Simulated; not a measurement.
## Formation energy and levels of the substitutional impurity Te_O in BiPO4 (P2_1/m)

Charge states of Te_O in BiPO4 (P2_1/m), set against the band edges. Model: a cell of 72 host atoms with 1 O taken out and 1 Te put in.

Program: an electronic-structure code. Level of theory: place-levels on PBEsol runs: charge-transition levels and formation energies with image-charge correction and potential alignment at the atomic sites. Results are calculated unless marked as measured.

## 1. Starting point

The cell holds 72 atoms: 12 Bi, 12 P, 47 O and 1 Te. Cell: a = 11.875 Å, b = 8.609 Å, c = 9.460 Å, α = 87.0°, β = 94.4°, γ = 85.9°. It derives from BiPO4 (space group P2_1/m). Nearest the centre at fractional (0.638, 0.612, 0.659): Te71 at 0.00 Å, P47 at 1.54 Å, Bi6 at 2.42 Å, O53 at 2.47 Å, O56 at 2.57 Å, O59 at 2.57 Å, Bi42 at 2.68 Å, O57 at 2.87 Å.

Screening for the image-charge correction: ε∞ = (4.41, 4.08, 4.45), ε0 = principal values (15.83, 29.24, 75.95), from a response run on this crystal (DFPT, PBEsol) at that run's own cell.

The cell's shortest repeat is 8.6 Å.

## 2. The runs of each charge state

Levels follow from differences of total energies between charge states, each relaxed by itself.

Each atom starts 0.05 Å or so off its site in a random direction. Forces are taken at one point at (¼, ¼, ¼). The cell holds 1 electron more than the neutral one, with a uniform background that keeps it neutral on the whole. The electron count is odd, so at least one spin is unpaired; this run locks the moment at 1 μB.

The sampling was tested on the host first: at the k-points planned (1x1x1 shifted 0.25 0.25 0.25) its energy lies 0.000 eV an atom from the dense-mesh value, under the bound of 0.02 eV set for this test; that bounds the host's error, not the defect's.

One state's input; the others differ in charge, spin, start and seed, and in occupations where the table says so.

Input file qm1_M1.relax/input.yaml:

```yaml
crystal:
  lattice:
    - [9.44390694, 7.19842271, -0.04803757]
    - [-4.72195347, 7.19842271, 0.02401879]
    - [-0.85945361, 0.0, 9.42134365]
  atoms:
    - { symbol: Bi, position: [0.29538225, 0.45461775, 0.06678718] }
    - { symbol: Bi, position: [0.62871558, 0.12128442, 0.06678718] }
[... 3 atom lines left out ...]
    - { symbol: Bi, position: [0.70461775, 0.54538225, 0.43321282] }
[... 8 atom lines left out ...]
    - { symbol: O, position: [0.79823207, 0.7835778, 0.40500711] }
[... 1 atom line left out ...]
    - { symbol: O, position: [0.51868032, 0.73131968, 0.33344211] }
[... 8 atom lines left out ...]
    - { symbol: O, position: [0.57702549, 0.34116464, 0.40500711] }
[... 15 atom lines left out ...]
    - { symbol: Bi, position: [0.70461775, 0.54538225, 0.93321282] }
[... 1 atom line left out ...]
    - { symbol: P, position: [0.46973205, 0.28026795, 0.82707914] }
    - { symbol: P, position: [0.80306538, 0.94693462, 0.82707914] }
[... 1 atom line left out ...]
    - { symbol: P, position: [0.53026795, 0.71973205, 0.67292086] }
    - { symbol: P, position: [0.86360128, 0.38639872, 0.67292086] }
[... 2 atom lines left out ...]
    - { symbol: O, position: [0.79823207, 0.7835778, 0.90500711] }
[... 1 atom line left out ...]
    - { symbol: O, position: [0.51868032, 0.73131968, 0.83344211] }
    - { symbol: O, position: [0.85201366, 0.39798634, 0.83344211] }
[... 1 atom line left out ...]
    - { symbol: O, position: [0.42297451, 0.65883536, 0.59499289] }
    - { symbol: O, position: [0.75630784, 0.32550202, 0.59499289] }
[... 1 atom line left out ...]
    - { symbol: O, position: [0.53510127, 0.88308887, 0.59499289] }
    - { symbol: O, position: [0.8684346, 0.54975554, 0.59499289] }
[... 1 atom line left out ...]
    - { symbol: O, position: [0.57702549, 0.34116464, 0.90500711] }
[... 2 atom lines left out ...]
    - { symbol: O, position: [0.48131968, 0.26868032, 0.66655789] }
    - { symbol: O, position: [0.81465301, 0.93534699, 0.66655789] }
[... 4 atom lines left out ...]
    - { symbol: Te, position: [0.6377719, 0.6122281, 0.65880645] }
    - { symbol: O, position: [0.97110523, 0.27889477, 0.65880645] }
  host:
    repeats: [1, 1, 2]
    atoms:
      - { symbol: Bi, position: [0.29538225, 0.45461775, 0.13357436] }
      - { symbol: Bi, position: [0.62871558, 0.12128442, 0.13357436] }
      # ... 34 more atoms of the perfect host
total_charge: -1
basis:
  ecutwfc: 420
  xc_grid: 2
hamiltonian:
  xc: pbesol
kpoints:
  mp_grid: { grid: [1, 1, 1], shift: [0.25, 0.25, 0.25] }
magnetization:
  spin_polarized: true
  initial_magnetization: 1
  spin_locking: { lock_magnetization: hard }
scf:
  occupations: { method: fixed }
  max_iter: 60
output:
  forces: true
  charged_corrections:
    epsilon: [4.41, 4.08, 4.45]
    static_epsilon: [[43.13, 0.0, -29.93], [0.0, 29.24, 0.0], [-29.93, 0.0, 48.65]]
    defect_position: [0.637772, 0.612228, 0.658806]
relax:
  f_tol: 0.02
  max_steps: 80
  random_displacement: { amplitude: 0.05, seed: 9699 }
checkpoint:
  write: "../qm1_M1.relax.run"
  compress: false
  write_wavefunctions: true
  write_every: 100000
```

Run with:

```sh
> dft run input.yaml --threads 4 --pin off --max-ram 7536MiB --backend cpu --events-out ev --progress --plain --runs-dir out
```

Defect states can disperse in a cell of this size, so the energy is taken again at a 2×2×2 shifted mesh, on the relaxed structure.

The run of this state that the levels use, under PBEsol:

Input file qm1_M1.point/input.yaml:

```yaml
crystal:
  checkpoint: "../qm1_M1.relax.run"
  host: checkpoint
total_charge: -1
basis:
  ecutwfc: 420
  xc_grid: 2
hamiltonian:
  xc: pbesol
kpoints:
  mp_grid: { grid: [2, 2, 2], shift: [0.5, 0.5, 0.5] }
magnetization:
  spin_polarized: true
  initial_magnetization: 1
  spin_locking: { lock_magnetization: hard }
scf:
  occupations: { method: fermi_dirac, width: 0.01 }
  max_iter: 60
output:
  forces: true
  eigenvalues: true
  charged_corrections:
    epsilon: [4.41, 4.08, 4.45]
    static_epsilon: [[43.13, 0.0, -29.93], [0.0, 29.24, 0.0], [-29.93, 0.0, 48.65]]
    defect_position: [0.637772, 0.612228, 0.658806]
  eigenstates: { localisation: true }
  populations: true
  efg: {}
  band_densities: [{ bands: [v1, v1] }, { bands: [c1, c1] }]
  write_density: true
  write_potential: true
  volumetric_format: npy
  elf: true
checkpoint:
  read: "../qm1_M1.relax.run"
  write: "../qm1_M1.point.run"
  compress: false
  write_wavefunctions: false
  write_every: 100000
```

Relaxations under PBEsol at one point at (¼, ¼, ¼); times on 4 threads of Arm Neoverse V2, shared host:

```csv
charge,moment (μB),occupations,outcome,steps,largest displacement against the far atoms (Å),time
−1,1,fixed,converged,23,0.65,10 min
0,0,fixed,converged,17,0.79,4.1 min
+1,1,fixed,converged,22,0.88,11 min
```

Single points under PBEsol at a 2×2×2 shifted mesh; times on 4 threads of Arm Neoverse V2, shared host:

```csv
charge,moment (μB),occupations,outcome,time
−1,1,fermi-dirac,converged,4.5 min
0,0,fermi-dirac,converged,2.3 min
+1,1,fermi-dirac,converged,4 min
```

Distances (Å) from Te71 to the nearest atoms after relaxation with PBEsol:

```csv
charge,moment (μB),1.,2.,3.,4.,5.,6.
−1,1,P 2.34,O 2.66,Bi 2.84,Bi 2.90,O 3.06,O 3.06
0,0,P 2.33,O 2.67,Bi 2.85,Bi 2.92,O 2.99,O 3.02
+1,1,P 2.36,O 2.71,O 2.72,Bi 2.87,O 2.95,O 2.96
```

## 3. Placing the levels, PBEsol

A charged cell interacts with its images and the background, and its potential has another zero than the host's. place-levels removes the first by a point-charge model, screened by the static dielectric constant since the ions have relaxed around the charge, and the second by comparing potentials at atoms far from the defect.

The host is a run of the defect-free crystal in the same cutoffs, grids and k-points, so that basis and sampling errors cancel in part in the differences. Its band edges come from a run of the primitive cell that searches the zone for them. The host is run in a cell of 36 atoms on a matching mesh. Chemical potentials are energies per atom of O (O2 molecule) and Te (trigonal tellurium), run with the same functional and cutoff.

Input file levels.point.yaml:

```yaml
host:
  run: host.point.run
  levels_from: { run: edges.point.run }
states: [qm1_M1.point.run, q0.point.run, qp1_M1.point.run]
geometry_from:
  qm1_M1.point.run: qm1_M1.relax.run
  q0.point.run: q0.relax.run
  qp1_M1.point.run: qp1_M1.relax.run
  host.point.run: host.relax.run
chemical_potentials:
  O:
    energy: -558.282649
    dataset: "<sha256 of the dataset>"
  Te:
    energy: -6901.512744
    dataset: <sha256 of the dataset>
epsilon: [4.41, 4.08, 4.45]
static_epsilon:
  - [43.13, 0.0, -29.93]
  - [0.0, 29.24, 0.0]
  - [-29.93, 0.0, 48.65]
vertical:
  - { from: qm1_M1.point.run, to: qm1_M1.point_neutral.run }
  - { from: qp1_M1.point.run, to: qp1_M1.point_neutral.run }
```

Run with:

```sh
> dft place-levels levels.point.yaml -- --threads 4 --pin off --max-ram 7536MiB
```

Numbers of over 12 decimals in the logs are rounded to 6 here.

Output:

```text
[... repeated set-up lines and file paths are left out, and long positions are rounded to six places ...]
(+1/0) 1.093 eV above the valence edge, 2.661 eV under the conduction edge
(0/-1) 3.820 eV above the valence edge, in the conduction band
formation energy of charge +1: +5.032 eV with the Fermi level at the valence edge
formation energy of charge 0: +6.125 eV with the Fermi level at the valence edge
formation energy of charge -1: +9.945 eV with the Fermi level at the valence edge
vertical -1 to 0: no energy, since no alignment is typed
  the change from vertical[0].from (qm1_M1.point.run) to vertical[0].to (qm1_M1.point_neutral.run): by its potential at epsilon [4.41, 4.08, 4.45] it stands at 0.697 0.543 0.931, with an rms radius of about 2.3 Å (1.4 1.0 1.6 Å across the planes of the cell's [...]
vertical +1 to 0: no energy, since no alignment is typed
  the change from vertical[1].from (qp1_M1.point.run) to vertical[1].to (qp1_M1.point_neutral.run): by its potential at epsilon [4.41, 4.08, 4.45] it stands at 0.702 0.655 0.642, with an rms radius of about 2.2 Å (1.1 1.6 1.2 Å across the planes of the cell's [...]
  edges by pbesol of host.levels_from (edges.point.run), its mesh sampled to repeats of 28.33 Å (the valence edge +0.080 eV and the conduction edge -0.312 eV from those of the host's own run), gap 3.754 eV; the host is sampled to repeats of 24.90 Å
  the defect's cells are sampled to repeats of 24.90 Å, like sampling
  charge +1: -189071.4496 eV with its correction of +0.425 eV, at epsilon [[43.13, 0, -29.93], [0, 29.24, 0], [-29.93, 0, 48.65]], aligned at sites: +0.3620 eV, mean over 51 atomic sites at or beyond 4.30 Å from the defect at [0.6378, 0.6122, 0.6588], with [...]
  charge 0: +0.000 eV for its dipole among its images, +0.000 omitted
  charge -1: -189053.2450 eV with its correction of -0.301 eV, at epsilon [[43.13, 0, -29.93], [0, 29.24, 0], [-29.93, 0, 48.65]], aligned at sites: +0.3635 eV, mean over 51 atomic sites at or beyond 4.30 Å from the defect at [0.6378, 0.6122, 0.6588], with [...]
  of states[2] (qp1_M1.point.run): it parts from the run at its places by a charge that spreads by about 1.6 Å along one vector (1.5 Å or more is wide), by its potential at epsilon [4.41, 4.08, 4.45], taken for that of held ions (one typed too small widens [...]
  of vertical[1].from (qp1_M1.point.run): it parts from the run at its places by a charge that spreads by about 1.6 Å along one vector (1.5 Å or more is wide), by its potential at epsilon [4.41, 4.08, 4.45], taken for that of held ions (one typed too small [...]
```

Wall time 0.33 s (4 threads of Arm Neoverse V2, shared host).

Under PBEsol the gap is 3.75 eV, (+1/0) 1.09, (0/−1) 3.82 (outside the gap) eV.

Levels between the charges placed, in eV above the valence top:

```csv
,gap (eV),(+1/0),(0/−1)
PBEsol,3.75,1.09,3.82
```

Corrections by state:

```csv
charge,moment (μB),image terms and alignment (eV),band filling (eV),ε used,"over the lowest of its charge, as the program ranks them, band filling apart (eV)"
+1,1.0,0.425,-,"principal values (15.83, 29.24, 75.95)",0.000
0,0.0,0.000,-,-,0.000
−1,1.0,-0.301,-,"principal values (15.83, 29.24, 75.95)",0.000
```

The charged structures listed were also run neutral, and place-levels reads from each pair, by the potential or the spins, how wide the charge is by which they differ; that can be the carrier of either run.

```csv
charge,rms radius (Å),spread where it is widest against the cell (Å),wide from (Å),reading
+1,2.2,1.56,1.48,wide
−1,2.3,1.55,1.63,narrow
```

The neutral runs of these pairs need not share the spin of the lowest neutral state, and very wide values only mean spread over the cell.

From the program's caveats on the states, each cut to its opening words:

- charge +1 (1 μB): it parts from the run at its places by a charge that spreads by about 1.6 Å along one vector (1.5 Å or more is wide), by its potential at epsilon [4.41, 4.08, [...]

Chemical potentials of the elements' reference phases, run alike. Formation energies (elemental references), with the Fermi level at the valence top and at the conduction bottom (gap 3.75 eV):

```csv
charge,at valence top (eV),at conduction bottom (eV),correction included (eV)
+1,5.03,8.79,0.42
0,6.12,6.12,0.00
−1,9.94,6.19,-0.30
```

| Fermi level (eV) | lowest formation energy (eV) |
| --- | --- |
| 0.00 | 5.03 |
| 0.34 | 5.37 |
| 0.68 | 5.71 |
| 1.02 | 6.05 |
| 1.36 | 6.12 |
| 1.71 | 6.12 |
| 2.05 | 6.12 |
| 2.39 | 6.12 |
| 2.73 | 6.12 |
| 3.07 | 6.12 |
| 3.41 | 6.12 |
| 3.75 | 6.12 |

## 4. The same at the relaxations' own k-points

The relaxations' own energies give the levels at their sampling, for comparison.

Input file levels.relax_mesh.yaml:

```yaml
host:
  run: host.relax.run
  levels_from: { run: edges.relax.run }
states: [qm1_M1.relax.run, q0.relax.run, qp1_M1.relax.run]
chemical_potentials:
  O:
    energy: -558.282649
    dataset: "<sha256 of the dataset>"
  Te:
    energy: -6901.512744
    dataset: <sha256 of the dataset>
```

Run with:

```sh
> dft place-levels levels.relax_mesh.yaml -- --threads 4 --pin off --max-ram 7536MiB
```

Output:

```text
(+1/0) 1.104 eV above the valence edge, 2.651 eV under the conduction edge
(0/-1) 3.857 eV above the valence edge, in the conduction band
formation energy of charge +1: +5.013 eV with the Fermi level at the valence edge
formation energy of charge 0: +6.117 eV with the Fermi level at the valence edge
formation energy of charge -1: +9.974 eV with the Fermi level at the valence edge
  edges by pbesol of host.levels_from (edges.relax.run), its mesh sampled to repeats of 28.33 Å (the valence edge +0.081 eV and the conduction edge -0.409 eV from those of the host's own run), gap 3.754 eV; the host is sampled to repeats of 12.45 Å
[... the lines on each state left out ...]
```

The job ended after 0.11 s (4 threads).

Levels between neighbouring charges, in eV above the valence top:

```csv
,gap (eV),(+1/0),(0/−1)
"one point at (¼, ¼, ¼)",3.75,1.10,3.86
a 2×2×2 shifted mesh,3.75,1.09,3.82
```

Going from one point at (¼, ¼, ¼) to a 2×2×2 shifted mesh moves the levels that carry no band-filling term by up to 0.04 eV and formation energies against the elements by up to 0.03 eV.

## 5. Placing the levels, r2SCAN

r2SCAN on the same structure is run to see how far the result rests on the functional, though not on the errors that semilocal functionals share; the sampling changes too, to one point at (¼, ¼, ¼), so differences hold both changes.

qm1_M1.r2scan/input.yaml, as its differences from qm1_M1.point/input.yaml of step 2:

```diff
@@ -5,8 +5,8 @@
 basis:
-  ecutwfc: 420
+  ecutwfc: 500
   xc_grid: 2
 hamiltonian:
-  xc: pbesol
+  xc: r2scan
 kpoints:
-  mp_grid: { grid: [2, 2, 2], shift: [0.5, 0.5, 0.5] }
+  mp_grid: { grid: [1, 1, 1], shift: [0.25, 0.25, 0.25] }
 magnetization:
@@ -32,6 +32,4 @@
   volumetric_format: npy
-  elf: true
 checkpoint:
-  read: "../qm1_M1.relax.run"
-  write: "../qm1_M1.point.run"
+  write: "../qm1_M1.r2scan.run"
   compress: false
```

It took 2.4 min on 4 threads; peak memory 4.1 GiB.

Input file levels.r2scan.yaml:

```yaml
host:
  run: host.r2scan.run
  levels_from: { run: edges.r2scan.run }
states: [qm1_M1.r2scan.run, q0.r2scan.run, qp1_M1.r2scan.run]
geometry_from:
  qm1_M1.r2scan.run: qm1_M1.relax.run
  q0.r2scan.run: q0.relax.run
  qp1_M1.r2scan.run: qp1_M1.relax.run
  host.r2scan.run: host.relax.run
chemical_potentials:
  O:
    energy: -565.983079
    dataset: "<sha256 of the dataset>"
  Te:
    energy: -6994.822915
    dataset: <sha256 of the dataset>
```

Run with:

```sh
> dft place-levels levels.r2scan.yaml -- --threads 4 --pin off --max-ram 7536MiB
```

Output:

```text
(+1/0) 1.207 eV above the valence edge, 3.142 eV under the conduction edge
(0/-1) 4.080 eV above the valence edge, 0.270 eV under the conduction edge
formation energy of charge +1: +5.340 eV with the Fermi level at the valence edge
formation energy of charge 0: +6.547 eV with the Fermi level at the valence edge
formation energy of charge -1: +10.626 eV with the Fermi level at the valence edge
  edges by r2scan of host.levels_from (edges.r2scan.run), its mesh sampled to repeats of 28.33 Å (the valence edge +0.072 eV and the conduction edge -0.403 eV from those of the host's own run), gap 4.350 eV; the host is sampled to repeats of 12.45 Å
[... the lines on each state left out ...]
```

Elapsed: 0.19 s, on 4 threads.

Under r2SCAN the gap is 4.35 eV, (+1/0) 1.21, (0/−1) 4.08 eV.

## 6. A changed set-up

In this try the input is made faulty on purpose, to show what that does.

A choice is tested by changing it alone.

levels.try0.yaml is levels.point.yaml with these lines changed:

```diff
-epsilon: [4.41, 4.08, 4.45]
-static_epsilon:
-  - [43.13, 0.0, -29.93]
-  - [0.0, 29.24, 0.0]
-  - [-29.93, 0.0, 48.65]
+epsilon: 1.0001
+static_epsilon: 1.0001
```

Run with:

```sh
> dft place-levels levels.try0.yaml -- --threads 4 --pin off --max-ram 7536MiB
```

Output:

```text
(+1/0) 0.219 eV beneath the valence edge, in the valence band
(0/-1) 4.098 eV above the valence edge (+5.106 eV without the band-filling correction), in the conduction band
formation energy of charge +1: +6.344 eV with the Fermi level at the valence edge
formation energy of charge 0: +6.125 eV with the Fermi level at the valence edge
formation energy of charge -1: +10.223 eV with the Fermi level at the valence edge
vertical -1 to 0: no energy, since no alignment is typed
vertical +1 to 0: no energy, since no alignment is typed
[...]
[... the lines on each state left out ...]
```

Run time: 0.31 s. Hardware: 4 threads of Arm Neoverse V2, shared host.

The change: no screening of the image charge.

Levels in eV above the valence top; the changed ones are not the defect's:

```csv
,gap (eV),(+1/0),(0/−1)
changed,3.75,-0.22,4.10
as set up,3.75,1.09,3.82
```

The largest shift is 1.31 eV, band-filling terms included.

## 7. Side by side

Levels between neighbouring charges, in eV above each run's own valence top:

```csv
,gap (eV),(+1/0),(0/−1),CPU time a state at this stage (restarts are quicker than cold starts)
"PBEsol, 2×2×2 shifted mesh",3.75,1.09,3.82,13 min
"r2SCAN on PBEsol structures, (¼, ¼, ¼)",4.35,1.21,4.08,7 min
```

## 8. What came out

```yaml
gap_of_the_host: 3.75 eV (PBEsol)
level_plus_1_over_0: 1.09 eV above the valence top
level_0_minus_1: 3.82 eV above the valence top, past the conduction bottom
lowest_of_the_charges_placed_just_above_the_valence_top_0p02_ev: +1
lowest_of_the_charges_placed_just_below_the_conduction_bottom_0p02_ev: 0
lowest_formation_energy_at_mid_gap_of_the_charges_run_elemental_references: 6.12 eV
```

What this shows: Of the charges placed (−1, 0 and +1), the lowest changes at 1.09 eV (+1/0) above the valence top, in a gap of 3.75 eV. (0/−1) lies 0.07 eV from a band edge, less than the doubt on such levels. Charges above +1 were not placed, so these runs say nothing of levels that involve them. States placed: +1 at 1 μB; 0 at 0 μB; −1 at 1 μB. Other spin states or structures, where not listed, weren't placed. At charge +1 the atom put in ends up to 0.9 Å from its starting place, so the name tells the start alone and the levels can join different sites. Te is taken at its element; compounds, which aren't counted here, bound the chemical potentials and would shift these formation energies. Going from one point at (¼, ¼, ¼) to a 2×2×2 shifted mesh moves the levels that carry no band-filling term by up to 0.04 eV and formation energies against the elements by up to 0.03 eV. What this leaves open: the images are only 8.6 Å apart; PBEsol makes the gap too small and tends to spread out bound carriers; where a gas molecule sets a chemical potential or the host's formation energy, its binding is uncorrected; spin–orbit coupling, which can matter with heavy atoms, is left out.

[Logs are printed without paths, hosts, clocks, repeated set-up lines and the standing remarks that a program may print on its own settings, such as how far it seeks lower states.]

[Hosts, paths, dates, database ids (printed as entryN), source tags and the programs' standing remarks are cut or masked in the printed files.]

[Where a table of states has a column of steps, it counts the stored structures, which are thinned; the runs took as many ionic steps or more.]

[A defect's name tells the site on which it was built; relaxed atoms can leave that site.]

[For some hosts the program warned that the k-mesh of the response run may be too coarse for force constants and the static dielectric constant; such warnings are not shown here.]
